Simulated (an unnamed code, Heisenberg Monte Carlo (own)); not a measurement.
## From J_ij to an ordering temperature, by hand: KCoF3

Given the computed couplings of KCoF3, work out by hand what they imply, and check the program's own numbers.

Method: PBE with U = 3.5 eV on Co d; plane-wave spin-polarised DFT, collinear, PAW, exchange couplings from one run's states; PAW set soft_1, in the unnamed code.

## 1. The starting structure

Symmetry: Pm-3m, No. 221, cubic system. The conventional cell has a = 4.071 Å, b = 4.071 Å, c = 4.071 Å, α = 90.00°, β = 90.00°, γ = 90.00°. K has 12 F at 2.88 Å nearest. Nearest to Co lie 6 F at 2.04 Å. F has 2 Co at 2.04 Å and 4 K at 2.88 Å nearest. Farther neighbours and most contacts between anions are not listed.

As a file:

```cif
data_structure
_symmetry_space_group_name_H-M 'Pm-3m'
_symmetry_Int_Tables_number 221
_cell_length_a 4.0710
_cell_length_b 4.0710
_cell_length_c 4.0710
_cell_angle_alpha 90.000
_cell_angle_beta 90.000
_cell_angle_gamma 90.000
_cell_volume 67.47
loop_
_atom_site_label
_atom_site_type_symbol
_atom_site_symmetry_multiplicity
_atom_site_Wyckoff_symbol
_atom_site_fract_x
_atom_site_fract_y
_atom_site_fract_z
_atom_site_occupancy
K1 K 1 a 0.00000 0.00000 0.00000 1
Co1 Co 1 b 0.50000 0.50000 0.50000 1
F1 F 3 c 0.00000 0.50000 0.50000 1
```

## 2. The couplings

The input, input.yaml:

```yaml
crystal:
  lattice:
    - [8.142, 0.0, 0.0]
    - [4.071, 4.071, 0.0]
    - [4.071, 0.0, 4.071]
  atoms:
    - { symbol: K, position: [0.0, 0.0, 0.0] }
    - { symbol: K, position: [0.5, 0.0, 0.0] }
    - { symbol: Co, position: [0.75, 0.5, 0.5], spin: 2.6 }
    - { symbol: Co, position: [0.25, 0.5, 0.5], spin: -2.6 }
    - { symbol: F, position: [0.5, 0.5, 0.5] }
    - { symbol: F, position: [0.0, 0.5, 0.5] }
    - { symbol: F, position: [0.0, 0.0, 0.5] }
    - { symbol: F, position: [0.5, 0.0, 0.5] }
    - { symbol: F, position: [0.0, 0.5, 0.0] }
    - { symbol: F, position: [0.5, 0.5, 0.0] }
magnetization:
  spin_polarized: true
kpoints:
  mp_grid: { grid: [3, 6, 6] }
  band_path:
    path:
      - [0.0, 0.0, 0.0]
      - [0.0, 0.5, 0.0]
      - [0.25, 0.625, 0.25]
      - [0.75, 0.75, 0.375]
      - [0.0, 0.0, 0.0]
      - [0.5, 0.5, 0.5]
      - [0.5, 0.75, 0.25]
    npoints: 11
hamiltonian:
  xc: pbe
  hubbard:
    sites: [{ species: Co, l: d, u_eff: 3.5, starting_ns: occupation_matrices }]
    projectors: ortho-atomic
  pseudopotentials: { kind: paw, paw: { folder: soft_1 } }
scf:
  occupations: { method: fermi_dirac, width: 0.05 }
  lower_state_search: "off"
output:
  write_bands: true
  eigenstates:
    nscf_kmesh: { grid: [4, 8, 8] }
    top_band: c94
    exchange_couplings: { magnetic: [{ species: Co }] }
checkpoint:
  read: ground.run
```

Run with:

```console
$ dft run input.yaml --threads 4 --pin off --max-ram 8192MiB --backend cpu --events-out ev --progress --plain --runs-dir out
```

Numbers of over 12 decimals in the logs are rounded to 6 here.

The program printed:

```text
[...]
k-point 0 ↑: bands = [... 43 lower, 4.1104, 4.1105, 5.1891, 5.1891, 8.8837, 9.7667, 10.0493, 10.0494, ... 9 higher]
  k-point 1 ↑: bands = [... 43 lower, 4.1057, 4.2137, 5.1366, 5.1668, 8.8904, 9.8691, 10.0505, 10.2959, ... 9 higher]
  k-point 2 ↑: bands = [... 43 lower, 4.0284, 4.1114, 5.0733, 5.1760, 8.9130, 9.6000, 10.0531, 11.5583, ... 9 higher]
  k-point 33 ↓: bands = [... 43 lower, 4.2703, 4.3335, 5.0410, 5.0909, 8.9079, 9.7429, 9.9038, 12.0636, ... 9 higher]
Occupation matrices written to <dir>
[key lines of the parts left out:]
SCF converged after 15 iterations
Magnetization: 0.0000 μB (47.0000 up, 47.0000 down)
Free energy (F): -18182.417611 eV
Fermi energy:    7.028737 eV
```

The job ended after 9 min (4 threads of AMD EPYC 9R14 (Zen 4), shared host; peak memory 2.6 GiB; 36 min of CPU time).

This run about the antiferromagnetic state, at constrained moments, gave the couplings below. The convention is E = −Σ J_ij e_i·e_j over ordered pairs of unit vectors, so every pair counts twice and J > 0 favours parallel moments. The Co atoms that carry the moments see the same couplings, so one of them stands for all; s is +1 for neighbours whose moment is parallel in this state and −1 for opposed ones.

```
distance (Å)  neighbours z   s  J (meV)
        4.07             6  -1    -4.97
        5.76            12  +1  -0.0472
```

Shells beyond 5.76 Å are left out: from this cut on the running sum stays, over the next shells, within 2.5 % of the sum out to 10.0 Å, so closeness to the program's value is partly built in; the exercise shows the formula.

## 3. Mean-field temperature

In mean field each spin sees h = 2 J₀ m along its own direction, with J₀ = Σ z s J (the 2 comes from counting each pair twice). For classical unit spins m = coth x − 1/x with x = h/k_BT, which is x/3 for small x, so order sets in at k_BT = 2 J₀/3.

| distance (Å) | z × s × J | term (meV) | running J₀ (meV) | 2 J₀/3k_B (K) |
| --- | --- | --- | --- | --- |
| 4.07 | 6 × (-1) × (-4.97) | 29.8 | 29.8 | 231 |
| 5.76 | 12 × (+1) × (-0.0472) | -0.566 | 29.3 | 226 |

With k_B = 0.08617 meV/K: T = 2 × 29.25 / (3 × 0.08617) = 226 K. The program, summing all shells, gives 229 K.

## 4. A check against total energies

The energy of a collinear order is −Σ z s J a spin, with the signs s of that order. Summed by program over every pair out to 10.0 Å, against the free energies of self-consistent runs at a smearing of 0.05 eV (meV a magnetic atom, above «antiferro q=(1/2,1/2,1/2) +−»; q in fractions of the reciprocal vectors of the smallest cell):

| typed order | from the couplings | self-consistent | largest moment (μB) |
| --- | --- | --- | --- |
| antiferro q=(0,1/2,1/2) +− | 19.1 | 19.6 | 2.59 |
| antiferro q=(0,0,1/2) +− | 39.0 | 41.1 | 2.61 |
| ferro + | 59.6 | 63.5 | 2.62 |

## 5. What came out

| Quantity | Value |
| --- | --- |
| J₀ from the table | 29.3 meV |
| mean-field temperature by hand | 226 K |
| mean-field temperature of the program | 229 K |

The table gives J₀ = 29.3 meV and a mean-field temperature of 226 K, 1.0 % from the program's value. Summed by distance, the neighbours at 4.07 Å support the order most, with 29.8 meV. The couplings miss the energies of the other orders by up to 6 %; leaving out the last 1 Å of pairs moves the sums by up to 0.0192 meV. Fluctuations lower the estimate: 151 K by Tyablikov, 158 K by Monte Carlo (own code), smoothed heat-capacity peak and 173 K by its susceptibility peak, against 229 K in mean field.

Caveats: This exercise is set only for crystals whose listed pairs give the program's mean-field value within 4 %, so that agreement is no test of the method. Temperatures are for classical spins of fixed length. The cell is a database entry; whether it is the phase that this substance takes at low temperature was not checked, so the results belong to this structure alone. The program's own search for lower states was off in the run that this rests on.

[Logs and program files are shortened in this print: banners, set-up blocks, solver, clock and traceback lines can be left out without a mark of their own.]

[Logs are printed without paths, hosts, clocks, repeated set-up lines and the standing remarks that a program may print on its own settings, such as how far it seeks lower states.]

[Hosts, paths, dates, database ids (printed as entryN), source tags and the programs' standing remarks are cut or masked in the printed files.]

[Where a cell is said to come from a database of computed structures, the database is the Materials Project.]
